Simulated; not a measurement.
**TaC (Fm-3m): thermal expansion from first principles**

Aim: the lattice, expansion, heat capacity and bulk modulus of TaC as it warms.

Method: DFT RPBE, scalar-relativistic, plane waves, PAW.

Report form: the programs' logs are mostly left out.

The database entry behind the starting cell differs from later determinations by our own check (0.1 to 0.3 % short, probably kX units), so it need not match the best structure at ambient conditions.

## 1. Starting point

Symmetry: Fm-3m, No. 225, cubic system. Conventional cell: a = 4.446 Å, b = 4.446 Å, c = 4.446 Å, α = 90.00°, β = 90.00°, γ = 90.00°. Nearest to Ta lie 6 C at 2.22 Å. Nearest to C lie 6 Ta at 2.22 Å. Farther neighbours are not listed.

## 2. Probe on a coarse mesh

A cheap single point shows whether the cell is a metal or an insulator and how far it is from rest; that sets the k-mesh and the occupations of what follows.

The input, input.yaml:

```yaml
crystal:
  lattice:
    - [0.0, 2.223, 2.223]
    - [2.223, 0.0, 2.223]
    - [2.223, 2.223, 0.0]
  atoms:
    - { symbol: Ta, position: [0.0, 0.0, 0.0] }
    - { symbol: C, position: [0.5, 0.5, 0.5] }
kpoints:
  mp_grid: { grid: [8, 8, 8] }
hamiltonian:
  xc: rpbe
scf:
  occupations: { method: gaussian, width: 0.1 }
output:
  forces: true
  stress: true
  eigenvalues: true
```

Command:

```sh
$ dft run input.yaml --threads 4 --pin off --max-ram 8192MiB --backend cpu --events-out ev --progress --plain --runs-dir out
```

The job ended after 0.92 s (4 threads of Arm Neoverse V2, shared host; peak memory 0.3 GiB; 1.4 s of CPU time).

Numbers from this step:

* pressure: 11.08 GPa
* volume per atom: 10.99 Å³
* gap on the k-mesh: 0 eV

The start is under 11 GPa at this level and looks like a metal on this mesh.

## 3. A loose first relaxation

The start is far from rest, so a relaxation with loose thresholds first brings it near the minimum.

Changes to input.yaml since step 2:

```diff
@@ -18 +18,6 @@
   eigenvalues: true
+relax:
+  adjacent_minimum: "off"
+  f_tol: 0.05
+  max_steps: 80
+  cell: { stress_tol: 0.5 }
```

Wall time 1.1 s (4 threads); peak memory 0.31 GiB; 3 s of CPU time.

Relaxation path:

| step | energy less that of the first step (eV) | largest force component (eV/Å) | pressure (GPa) | volume (Å³) |
| --- | --- | --- | --- | --- |
| 1 | 0.0000 | 0.0000 | 11.08 | 21.97 |
| 2 | -0.0158 | 0.0000 | -5.37 | 23.11 |
| 3 | -0.0233 | 0.0000 | -0.29 | 22.73 |
| 4* | -0.0249 | 0.0000 | -0.21 | 22.73 |

Relaxation steps marked * repeat the geometry before them on a plane-wave basis chosen anew for their cell, so energy and pressure can jump there.

Forces are held to the 48 operations that the run works with; a distortion that breaks them can't arise in this run.

| conventional cell, symmetrised | before | after | change |
| --- | --- | --- | --- |
| a (Å) | 4.446 | 4.496 | +1.1 % |
| b (Å) | 4.446 | 4.496 | +1.1 % |
| c (Å) | 4.446 | 4.496 | +1.1 % |
| volume (Å³/atom) | 10.99 | 11.36 | +3.4 % |

The relaxed structure:

```
Ta C
1.0
     0.00000    2.24815    2.24815
     2.24815    0.00000    2.24815
     2.24815    2.24815    0.00000
Ta C
1 1
Direct
  0.00000 0.00000 0.00000
  0.50000 0.50000 0.50000
```

This step gave:

```
pressure        : -0.2068 GPa
volume per atom : 11.36 Å³
```

The relaxation ends with a pressure of -0.21 GPa.

## 4. Relaxation

The vibrations must be taken about the equilibrium of this functional, not about the starting cell, so the structure is relaxed.

input.yaml, the sections that differ from step 3:

```yaml
crystal:
  lattice:
    - [0.0, 2.2481510237, 2.2481510237]
    - [2.2481510237, 0.0, 2.2481510237]
    - [2.2481510237, 2.2481510237, 0.0]
  atoms:
    - { symbol: Ta, position: [0.0, 0.0, 0.0] }
    - { symbol: C, position: [0.5, 0.5, 0.5] }
kpoints:
  mp_grid: { grid: [16, 16, 16] }
relax:
  adjacent_minimum: "off"
  f_tol: 0.005
  max_steps: 80
  cell: { stress_tol: 0.05 }
# hamiltonian, scf, output: as in step 3
```

Elapsed: 2.8 s, on 4 threads; peak memory 0.38 GiB; 9.5 s of CPU time.

Little changed from the start: no atom moved by 0.005 Å and no cell edge by 0.1 %.

This step gave:

| Item | Value |
| --- | --- |
| pressure | -0.002054 GPa |
| volume per atom | 11.35 Å³ |

## 5. Relaxing to small residual forces and stress

The thresholds are tightened for a last relaxation ahead of the phonons, and where mesh or smearing change with them the cell follows.

input.yaml, the sections that differ from step 4:

```yaml
crystal:
  lattice:
    - [0.0, 2.2474797267, 2.2474797267]
    - [2.2474797267, 0.0, 2.2474797267]
    - [2.2474797267, 2.2474797267, 0.0]
  atoms:
    - { symbol: Ta, position: [0.0, 0.0, 0.0] }
    - { symbol: C, position: [0.5, 0.5, 0.5] }
scf:
  occupations: { method: methfessel_paxton, width: 0.2 }
relax:
  adjacent_minimum: "off"
  f_tol: 0.001
  max_steps: 60
  cell: { stress_tol: 0.01 }
# kpoints, hamiltonian, output: as in step 4
```

Run time: 2.5 s. Hardware: 4 threads; peak memory 0.38 GiB.

Little changed from the start: no atom moved by 0.005 Å and no cell edge by 0.1 %.

This step gave:

```
pressure : -2.22e-4 GPa
```

The residual pressure is -2.2e-4 GPa, small enough for phonons.

## 6. An input with a fault

This input was changed on purpose, to see how the program answers.

The input, input.yaml:

```yaml
crystal:
  lattice:
    - [0.0, 2.2474186164, 2.2474186164]
    - [2.2474186164, 0.0, 2.2474186164]
    - [2.2474186164, 2.2474186164, 0.0]
  atoms:
    - { symbol: Ta, position: [0.0, 0.0, 0.0] }
    - { symbol: C, position: [0.5, 0.5, 0.5] }
kpoints:
  mp_grid: { grid: [16, 16, 16] }
hamiltonian:
  xc: rpbe
scf:
  occupations: { method: methfessel_paxton, width: 0.2 }
  max_iter: 100
output:
  eigenvalues: true
phonons:
  method: dfpt
  qmesh: [4, 4, 4]
  thermal_expansion: { pressure: "5 eV" }
```

Elapsed: 0.02 s, on 4 threads; peak memory 0.023 GiB.

The input was rejected at the start.

The program's message: “Error: YAML parse error: error: line 21 column 34: expected [pressure], got [energy] (`eV`)
  --> <input>:21:34
   |
19 |   method: dfpt
20 |   qmesh: [4, 4, 4]
21 |   thermal_expansion: { pressure: " …”

The fault put into the input: a pressure in the wrong unit.

## 7. The quasi-harmonic study, q-mesh 2×2×2

The study relaxes the crystal at several strains, solves the phonons on some of them and minimises the free energy at each temperature (static energy, vibrations, the electrons in a metal, and PV under a set pressure); the q-mesh sets how far the force constants reach.

input.yaml, the sections that differ from step 6:

```yaml
scf:
  occupations: { method: methfessel_paxton, width: 0.2 }
phonons:
  method: dfpt
  qmesh: [2, 2, 2]
  temperatures: { t_max: 1200.0, t_step: 50 }
  thermal_expansion: {}
# crystal, kpoints, hamiltonian, output: as in step 6
```

The job ended after 3.6 min (4 threads; peak memory 1.3 GiB).

This step gave:

```
pressure                                         : -0.03744 GPa
volume expansion coefficient at 298 K            : 20.82 1e-6/K
C_P at 298 K                                     : 19.21 J/mol-atom/K
entropy at 298 K                                 : 23.12 J/mol-atom/K
isothermal bulk modulus at 298 K                 : 297.2 GPa
Grüneisen parameter at 298 K                     : 2.254
volume at 298 K                                  : 11.46 Å³/atom
principal linear expansion coefficients at 298 K : 6.94, 6.94, 6.94 1e-6/K
```

Strained cells of the study; zero-point energy where phonons were solved; the pressures are stresses at a fixed cutoff and can carry an offset from the finite basis. Expansion cells, by row:

| cell | \|a\| (Å) | \|b\| (Å) | \|c\| (Å) | V (Å³/atom) | E - E_lowest (meV/atom) | pressure, compression positive (GPa) | gap (eV) | zero-point energy (meV/atom) |
| --- | --- | --- | --- | --- | --- | --- | --- | --- |
| 1 | 3.178 | 3.178 | 3.178 | 11.35 | 0 | -0.046 | - | - |
| 2 | 3.204 | 3.204 | 3.204 | 11.63 | 6.284 | -7.153 | - | - |
| 3 | 3.153 | 3.153 | 3.153 | 11.08 | 6.38 | 7.816 | - | - |
| 4 | 3.178 | 3.178 | 3.178 | 11.35 | 0 | -0.075 | - | 67.11 |
| 5 | 3.194 | 3.194 | 3.194 | 11.52 | 2.523 | -4.606 | - | 65.31 |
| 6 | 3.21 | 3.21 | 3.21 | 11.69 | 9.435 | -8.679 | - | 63.59 |
| 7 | 3.225 | 3.225 | 3.225 | 11.86 | 20.9 | -12.59 | - | 61.83 |
| 8 | 3.147 | 3.147 | 3.147 | 11.02 | 10 | 9.89 | - | - |
| 9 | 3.163 | 3.163 | 3.163 | 11.18 | 2.438 | 4.753 | - | - |
| 10 | 3.249 | 3.249 | 3.249 | 12.13 | 46.11 | -17.98 | - | - |

Quasi-harmonic; a, b, c are the run's own cell vectors. Expansion, by row:

| T (K) | a (Å) | b (Å) | c (Å) | alpha (deg) | beta (deg) | gamma (deg) | cell volume (Å³/cell) | alpha_a (1e-6/K) | alpha_b (1e-6/K) | alpha_c (1e-6/K) | alpha_V (1e-6/K) | C_P (J/mol-atom/K) | C_V (J/mol-atom/K) | S (J/mol-atom/K) | B_T (GPa) | B_S (GPa) | Grueneisen | extrapolation | fit error (1e-6/K) |
| --- | --- | --- | --- | --- | --- | --- | --- | --- | --- | --- | --- | --- | --- | --- | --- | --- | --- | --- | --- |
| 0 | 3.184 | 3.184 | 3.184 | 60 | 60 | 60 | 22.82 | 0 | 0 | 0 | 0 | 0 | 0 | 0 | 307.2 | 307.2 | - | 0 | 0 |
| 50 | 3.184 | 3.184 | 3.184 | 60 | 60 | 60 | 22.83 | 2.16 | 2.16 | 2.16 | 6.47 | 5.216 | 5.212 | 2.266 | 306.8 | 307.1 | 2.617 | 0 | 0 |
| 100 | 3.185 | 3.185 | 3.185 | 60 | 60 | 60 | 22.84 | 4.04 | 4.04 | 4.04 | 12.11 | 10.02 | 9.988 | 7.639 | 305.4 | 306.3 | 2.546 | 0 | 0 |
| 150 | 3.185 | 3.185 | 3.185 | 60 | 60 | 60 | 22.85 | 4.95 | 4.95 | 4.95 | 14.86 | 12.71 | 12.64 | 12.22 | 303.6 | 305.3 | 2.457 | 0 | 0.01 |
| 200 | 3.186 | 3.186 | 3.186 | 60 | 60 | 60 | 22.87 | 5.74 | 5.74 | 5.74 | 17.22 | 15.27 | 15.14 | 16.23 | 301.6 | 304.1 | 2.362 | 0 | 0.01 |
| 250 | 3.187 | 3.187 | 3.187 | 60 | 60 | 60 | 22.89 | 6.41 | 6.41 | 6.41 | 19.24 | 17.49 | 17.3 | 19.88 | 299.4 | 302.8 | 2.295 | 0 | 0.01 |
| 298.1 | 3.188 | 3.188 | 3.188 | 60 | 60 | 60 | 22.91 | 6.94 | 6.94 | 6.94 | 20.82 | 19.21 | 18.95 | 23.12 | 297.2 | 301.4 | 2.254 | 0 | 0.01 |
| 300 | 3.188 | 3.188 | 3.188 | 60 | 60 | 60 | 22.92 | 6.96 | 6.96 | 6.96 | 20.88 | 19.27 | 19 | 23.24 | 297.1 | 301.3 | 2.252 | 0 | 0.01 |
| 350 | 3.189 | 3.189 | 3.189 | 60 | 60 | 60 | 22.94 | 7.4 | 7.4 | 7.4 | 22.2 | 20.65 | 20.3 | 26.32 | 294.7 | 299.8 | 2.226 | 0 | 0.01 |
| 400 | 3.191 | 3.191 | 3.191 | 60 | 60 | 60 | 22.97 | 7.76 | 7.76 | 7.76 | 23.28 | 21.72 | 21.28 | 29.14 | 292.2 | 298.2 | 2.211 | 0 | 0.01 |
| 450 | 3.192 | 3.192 | 3.192 | 60 | 60 | 60 | 22.99 | 8.07 | 8.07 | 8.07 | 24.2 | 22.56 | 22.03 | 31.75 | 289.6 | 296.5 | 2.202 | 0 | 0.01 |
| 500 | 3.193 | 3.193 | 3.193 | 60 | 60 | 60 | 23.02 | 8.33 | 8.33 | 8.33 | 24.99 | 23.24 | 22.62 | 34.17 | 286.9 | 294.8 | 2.198 | 0 | 0.01 |
| 550 | 3.194 | 3.194 | 3.194 | 60 | 60 | 60 | 23.05 | 8.57 | 8.57 | 8.57 | 25.71 | 23.81 | 23.09 | 36.41 | 284.2 | 293 | 2.196 | 0 | 0.01 |
| 600 | 3.196 | 3.196 | 3.196 | 60 | 60 | 60 | 23.08 | 8.79 | 8.79 | 8.79 | 26.37 | 24.28 | 23.47 | 38.5 | 281.4 | 291.2 | 2.197 | 0 | 0.01 |
| 650 | 3.197 | 3.197 | 3.197 | 60 | 60 | 60 | 23.11 | 9 | 9 | 9 | 26.99 | 24.7 | 23.78 | 40.46 | 278.6 | 289.4 | 2.2 | 0 | 0.01 |
| 700 | 3.199 | 3.199 | 3.199 | 60 | 60 | 60 | 23.14 | 9.19 | 9.19 | 9.19 | 27.58 | 25.06 | 24.04 | 42.31 | 275.7 | 287.4 | 2.205 | 0 | 0.02 |
| 750 | 3.2 | 3.2 | 3.2 | 60 | 60 | 60 | 23.18 | 9.39 | 9.39 | 9.39 | 28.17 | 25.39 | 24.26 | 44.05 | 272.7 | 285.5 | 2.21 | 0 | 0.03 |
| 800 | 3.202 | 3.202 | 3.202 | 60 | 60 | 60 | 23.21 | 9.58 | 9.58 | 9.58 | 28.75 | 25.7 | 24.45 | 45.7 | 269.7 | 283.5 | 2.216 | 0 | 0.03 |
| 850 | 3.203 | 3.203 | 3.203 | 60 | 60 | 60 | 23.24 | 9.78 | 9.78 | 9.78 | 29.33 | 25.98 | 24.62 | 47.26 | 266.6 | 281.4 | 2.223 | 0 | 0.04 |
| 900 | 3.205 | 3.205 | 3.205 | 60 | 60 | 60 | 23.28 | 9.97 | 9.97 | 9.97 | 29.91 | 26.25 | 24.77 | 48.76 | 263.5 | 279.3 | 2.231 | 0 | 0.04 |
| 950 | 3.207 | 3.207 | 3.207 | 60 | 60 | 60 | 23.31 | 10.17 | 10.17 | 10.17 | 30.51 | 26.51 | 24.9 | 50.18 | 260.3 | 277.2 | 2.239 | 0 | 0.05 |
| 1000 | 3.208 | 3.208 | 3.208 | 60 | 60 | 60 | 23.35 | 10.37 | 10.37 | 10.37 | 31.12 | 26.77 | 25.02 | 51.55 | 257.1 | 275.1 | 2.248 | 0 | 0.05 |
| 1050 | 3.21 | 3.21 | 3.21 | 60 | 60 | 60 | 23.38 | 10.58 | 10.58 | 10.58 | 31.75 | 27.02 | 25.13 | 52.86 | 253.7 | 272.8 | 2.258 | 0 | 0.04 |
| 1100 | 3.212 | 3.212 | 3.212 | 60 | 60 | 60 | 23.42 | 10.8 | 10.8 | 10.8 | 32.4 | 27.27 | 25.23 | 54.12 | 250.3 | 270.6 | 2.268 | 0 | 0.03 |
| 1150 | 3.213 | 3.213 | 3.213 | 60 | 60 | 60 | 23.46 | 11.03 | 11.03 | 11.03 | 33.08 | 27.52 | 25.32 | 55.34 | 246.9 | 268.3 | 2.278 | 0 | 0.02 |
| 1200 | 3.215 | 3.215 | 3.215 | 60 | 60 | 60 | 23.5 | 11.26 | 11.26 | 11.26 | 33.79 | 27.77 | 25.41 | 56.52 | 243.3 | 265.9 | 2.29 | 0 | 0.04 |

Expansion coefficient against temperature; values in 1e-6/K:

| temperature (K) | volume | principal 1 |
| --- | --- | --- |
| 0 | 0 | 0 |
| 50 | 6.47 | 2.16 |
| 100 | 12.1 | 4.04 |
| 150 | 14.9 | 4.95 |
| 200 | 17.2 | 5.74 |
| 250 | 19.2 | 6.41 |
| 298 | 20.8 | 6.94 |
| 300 | 20.9 | 6.96 |
| 350 | 22.2 | 7.4 |
| 400 | 23.3 | 7.76 |
| 450 | 24.2 | 8.07 |
| 500 | 25.0 | 8.33 |
| 550 | 25.7 | 8.57 |
| 600 | 26.4 | 8.79 |
| 650 | 27.0 | 9 |
| 700 | 27.6 | 9.19 |
| 750 | 28.2 | 9.39 |
| 800 | 28.8 | 9.58 |
| 850 | 29.3 | 9.78 |
| 900 | 29.9 | 9.97 |
| 950 | 30.5 | 10.2 |
| 1000 | 31.1 | 10.4 |
| 1050 | 31.8 | 10.6 |
| 1100 | 32.4 | 10.8 |
| 1150 | 33.1 | 11.0 |
| 1200 | 33.8 | 11.3 |

At 298 K the volume expansion is 20.8 × 10⁻⁶/K and B_T is 297 GPa. The q-mesh is coarse, so this is a first estimate. The program raised the cutoff to 487.2 eV by itself: with no cutoff typed, the study takes about 1.16 times the default for its relaxations and scales it with the volume for the phonons.

## 8. Phonons on strained cells, q-mesh 4×4×4

Thermal expansion follows from how the free energy of the vibrations (and of the electrons in a metal) changes with strain, so the program makes strained cells, their phonons and a fit in one run.

Changes to input.yaml since step 7:

```diff
@@ -18,3 +18,3 @@
   method: dfpt
-  qmesh: [2, 2, 2]
+  qmesh: [4, 4, 4]
   temperatures: { t_max: 1200.0, t_step: 50 }
```

Wall time 20 min (4 threads); peak memory 3.8 GiB.

Numbers from this step:

| Item | Value |
| --- | --- |
| volume expansion coefficient at 298 K | 19.16 1e-6/K |
| C_P at 298 K | 19.14 J/mol-atom/K |
| entropy at 298 K | 21.89 J/mol-atom/K |
| isothermal bulk modulus at 298 K | 298.8 GPa |
| Grüneisen parameter at 298 K | 2.087 |
| volume at 298 K | 11.45 Å³/atom |
| principal linear expansion coefficients at 298 K | 6.387, 6.387, 6.387 1e-6/K |

Strained cells of the study; zero-point energy where phonons were solved; the pressures are stresses at a fixed cutoff and can carry an offset from the finite basis. Expansion cells, by row:

| cell | \|a\| (Å) | \|b\| (Å) | \|c\| (Å) | V (Å³/atom) | E - E_lowest (meV/atom) | pressure, compression positive (GPa) | gap (eV) | zero-point energy (meV/atom) |
| --- | --- | --- | --- | --- | --- | --- | --- | --- |
| 1 | 3.178 | 3.178 | 3.178 | 11.35 | 0 | -0.046 | - | - |
| 2 | 3.204 | 3.204 | 3.204 | 11.63 | 6.284 | -7.153 | - | - |
| 3 | 3.153 | 3.153 | 3.153 | 11.08 | 6.38 | 7.816 | - | - |
| 4 | 3.178 | 3.178 | 3.178 | 11.35 | 0 | -0.075 | - | 67.86 |
| 5 | 3.194 | 3.194 | 3.194 | 11.52 | 2.523 | -4.606 | - | 66.09 |
| 6 | 3.208 | 3.208 | 3.208 | 11.67 | 8.339 | -8.186 | - | 64.61 |
| 7 | 3.222 | 3.222 | 3.222 | 11.83 | 18.48 | -11.89 | - | 62.97 |
| 8 | 3.147 | 3.147 | 3.147 | 11.02 | 10 | 9.89 | - | - |
| 9 | 3.163 | 3.163 | 3.163 | 11.18 | 2.438 | 4.753 | - | - |
| 10 | 3.245 | 3.245 | 3.245 | 12.08 | 40.8 | -17.04 | - | - |

Quasi-harmonic; a, b, c are the run's own cell vectors. Expansion, by row:

| T (K) | a (Å) | b (Å) | c (Å) | alpha (deg) | beta (deg) | gamma (deg) | cell volume (Å³/cell) | alpha_a (1e-6/K) | alpha_b (1e-6/K) | alpha_c (1e-6/K) | alpha_V (1e-6/K) | C_P (J/mol-atom/K) | C_V (J/mol-atom/K) | S (J/mol-atom/K) | B_T (GPa) | B_S (GPa) | Grueneisen | extrapolation | fit error (1e-6/K) |
| --- | --- | --- | --- | --- | --- | --- | --- | --- | --- | --- | --- | --- | --- | --- | --- | --- | --- | --- | --- |
| 0 | 3.184 | 3.184 | 3.184 | 60 | 60 | 60 | 22.82 | 0 | 0 | 0 | 0 | 0 | 0 | 0 | 307.4 | 307.4 | - | 0 | 0 |
| 50 | 3.184 | 3.184 | 3.184 | 60 | 60 | 60 | 22.82 | 1.71 | 1.71 | 1.71 | 5.13 | 4.451 | 4.448 | 1.69 | 307.1 | 307.2 | 2.432 | 0 | 0 |
| 100 | 3.184 | 3.184 | 3.184 | 60 | 60 | 60 | 22.83 | 3.51 | 3.51 | 3.51 | 10.54 | 9.583 | 9.56 | 6.624 | 305.9 | 306.6 | 2.318 | 0 | 0 |
| 150 | 3.185 | 3.185 | 3.185 | 60 | 60 | 60 | 22.85 | 4.43 | 4.43 | 4.43 | 13.3 | 12.49 | 12.44 | 11.07 | 304.4 | 305.8 | 2.239 | 0 | 0 |
| 200 | 3.186 | 3.186 | 3.186 | 60 | 60 | 60 | 22.86 | 5.22 | 5.22 | 5.22 | 15.65 | 15.15 | 15.05 | 15.04 | 302.7 | 304.7 | 2.166 | 0 | 0 |
| 250 | 3.187 | 3.187 | 3.187 | 60 | 60 | 60 | 22.88 | 5.88 | 5.88 | 5.88 | 17.63 | 17.42 | 17.25 | 18.67 | 300.8 | 303.6 | 2.117 | 0 | 0 |
| 298.1 | 3.188 | 3.188 | 3.188 | 60 | 60 | 60 | 22.9 | 6.39 | 6.39 | 6.39 | 19.16 | 19.14 | 18.92 | 21.89 | 298.8 | 302.4 | 2.087 | 0 | 0.01 |
| 300 | 3.188 | 3.188 | 3.188 | 60 | 60 | 60 | 22.9 | 6.4 | 6.4 | 6.4 | 19.21 | 19.2 | 18.98 | 22.01 | 298.7 | 302.3 | 2.086 | 0 | 0.01 |
| 350 | 3.189 | 3.189 | 3.189 | 60 | 60 | 60 | 22.93 | 6.82 | 6.82 | 6.82 | 20.47 | 20.58 | 20.28 | 25.08 | 296.6 | 301 | 2.067 | 0 | 0.01 |
| 400 | 3.19 | 3.19 | 3.19 | 60 | 60 | 60 | 22.95 | 7.16 | 7.16 | 7.16 | 21.49 | 21.64 | 21.27 | 27.9 | 294.4 | 299.6 | 2.056 | 0 | 0.01 |
| 450 | 3.191 | 3.191 | 3.191 | 60 | 60 | 60 | 22.98 | 7.45 | 7.45 | 7.45 | 22.34 | 22.48 | 22.02 | 30.5 | 292.1 | 298.1 | 2.05 | 0 | 0.01 |
| 500 | 3.192 | 3.192 | 3.192 | 60 | 60 | 60 | 23 | 7.69 | 7.69 | 7.69 | 23.06 | 23.15 | 22.61 | 32.91 | 289.8 | 296.6 | 2.047 | 0 | 0.01 |
| 550 | 3.193 | 3.193 | 3.193 | 60 | 60 | 60 | 23.03 | 7.9 | 7.9 | 7.9 | 23.7 | 23.7 | 23.08 | 35.14 | 287.4 | 295.1 | 2.046 | 0 | 0.01 |
| 600 | 3.195 | 3.195 | 3.195 | 60 | 60 | 60 | 23.06 | 8.09 | 8.09 | 8.09 | 24.27 | 24.16 | 23.46 | 37.22 | 285 | 293.5 | 2.047 | 0 | 0.01 |
| 650 | 3.196 | 3.196 | 3.196 | 60 | 60 | 60 | 23.09 | 8.27 | 8.27 | 8.27 | 24.81 | 24.56 | 23.77 | 39.17 | 282.6 | 291.9 | 2.05 | 0 | 0.01 |
| 700 | 3.197 | 3.197 | 3.197 | 60 | 60 | 60 | 23.11 | 8.44 | 8.44 | 8.44 | 25.31 | 24.91 | 24.03 | 41 | 280.1 | 290.2 | 2.053 | 0 | 0.01 |
| 750 | 3.199 | 3.199 | 3.199 | 60 | 60 | 60 | 23.14 | 8.6 | 8.6 | 8.6 | 25.8 | 25.22 | 24.26 | 42.73 | 277.5 | 288.5 | 2.057 | 0 | 0.01 |
| 800 | 3.2 | 3.2 | 3.2 | 60 | 60 | 60 | 23.17 | 8.76 | 8.76 | 8.76 | 26.27 | 25.51 | 24.45 | 44.37 | 274.9 | 286.8 | 2.061 | 0 | 0.01 |
| 850 | 3.202 | 3.202 | 3.202 | 60 | 60 | 60 | 23.2 | 8.91 | 8.91 | 8.91 | 26.74 | 25.77 | 24.61 | 45.92 | 272.3 | 285.1 | 2.067 | 0 | 0.01 |
| 900 | 3.203 | 3.203 | 3.203 | 60 | 60 | 60 | 23.24 | 9.07 | 9.07 | 9.07 | 27.21 | 26.02 | 24.76 | 47.4 | 269.6 | 283.2 | 2.072 | 0 | 0.01 |
| 950 | 3.204 | 3.204 | 3.204 | 60 | 60 | 60 | 23.27 | 9.23 | 9.23 | 9.23 | 27.68 | 26.25 | 24.89 | 48.82 | 266.8 | 281.4 | 2.078 | 0 | 0.01 |
| 1000 | 3.206 | 3.206 | 3.206 | 60 | 60 | 60 | 23.3 | 9.38 | 9.38 | 9.38 | 28.15 | 26.48 | 25.01 | 50.17 | 264.1 | 279.6 | 2.085 | 0 | 0.01 |
| 1050 | 3.207 | 3.207 | 3.207 | 60 | 60 | 60 | 23.33 | 9.54 | 9.54 | 9.54 | 28.63 | 26.7 | 25.12 | 51.47 | 261.2 | 277.7 | 2.092 | 0 | 0.01 |
| 1100 | 3.209 | 3.209 | 3.209 | 60 | 60 | 60 | 23.37 | 9.71 | 9.71 | 9.71 | 29.13 | 26.92 | 25.22 | 52.71 | 258.4 | 275.7 | 2.099 | 0 | 0.01 |
| 1150 | 3.211 | 3.211 | 3.211 | 60 | 60 | 60 | 23.4 | 9.88 | 9.88 | 9.88 | 29.63 | 27.13 | 25.31 | 53.91 | 255.4 | 273.8 | 2.107 | 0 | 0.01 |
| 1200 | 3.212 | 3.212 | 3.212 | 60 | 60 | 60 | 23.44 | 10.05 | 10.05 | 10.05 | 30.15 | 27.35 | 25.4 | 55.07 | 252.5 | 271.8 | 2.115 | 0 | 0.02 |

The expansion coefficient by temperature; values in 1e-6/K:

| temperature (K) | volume | principal 1 |
| --- | --- | --- |
| 0 | 0 | 0 |
| 50 | 5.13 | 1.71 |
| 100 | 10.5 | 3.51 |
| 150 | 13.3 | 4.43 |
| 200 | 15.7 | 5.22 |
| 250 | 17.6 | 5.88 |
| 298 | 19.2 | 6.39 |
| 300 | 19.2 | 6.4 |
| 350 | 20.5 | 6.82 |
| 400 | 21.5 | 7.16 |
| 450 | 22.3 | 7.45 |
| 500 | 23.1 | 7.69 |
| 550 | 23.7 | 7.9 |
| 600 | 24.3 | 8.09 |
| 650 | 24.8 | 8.27 |
| 700 | 25.3 | 8.44 |
| 750 | 25.8 | 8.6 |
| 800 | 26.3 | 8.76 |
| 850 | 26.7 | 8.91 |
| 900 | 27.2 | 9.07 |
| 950 | 27.7 | 9.23 |
| 1000 | 28.1 | 9.38 |
| 1050 | 28.6 | 9.54 |
| 1100 | 29.1 | 9.71 |
| 1150 | 29.6 | 9.88 |
| 1200 | 30.1 | 10.1 |

Changing the q-mesh (2×2×2 → 4×4×4) takes the volume expansion at 298 K from 20.8 to 19.2 × 10⁻⁶/K and B_T from 297 to 299 GPa.

## 9. Outcome

- settings of these figures: RPBE, 487.2 eV, k 16×16×16, q 4×4×4
- volume expansion coefficient at 298 K: 19.16 1e-6/K
- C_P at 298 K: 19.14 J/mol-atom/K
- entropy at 298 K: 21.89 J/mol-atom/K
- isothermal bulk modulus at 298 K: 298.8 GPa
- Grüneisen parameter at 298 K: 2.087
- volume at 298 K: 11.45 Å³/atom
- principal linear expansion coefficients at 298 K: 6.387, 6.387, 6.387 1e-6/K

In words: Near room temperature TaC expands by 19.2 × 10⁻⁶/K in volume by RPBE, with C_P = 19.1 J/(mol K) per mole of atoms and B_T = 299 GPa. C_P at room temperature is 77 % of the classical 3R an atom, so the stiffest modes are still partly frozen out. In this metal the study includes the electrons' free energy, which adds a term that grows with temperature, so the heat capacities need not level off at 3R. Changing the q-mesh moves the volume expansion at 298 K between 19.2 and 20.8 × 10⁻⁶/K, while the CPU time spans a factor of 5.7. The PAW files were made for PBE and are used here under another functional, for which the program regenerates the frozen cores.

[Logs are printed without paths, hosts, clocks, repeated set-up lines and the standing remarks that a program may print on its own settings, such as how far it seeks lower states.]

[Hosts, paths, dates, database ids (printed as entryN), source tags and the programs' standing remarks are cut or masked in the printed files.]

[A step with changed settings may run another functional than the one named; its input shows which.]
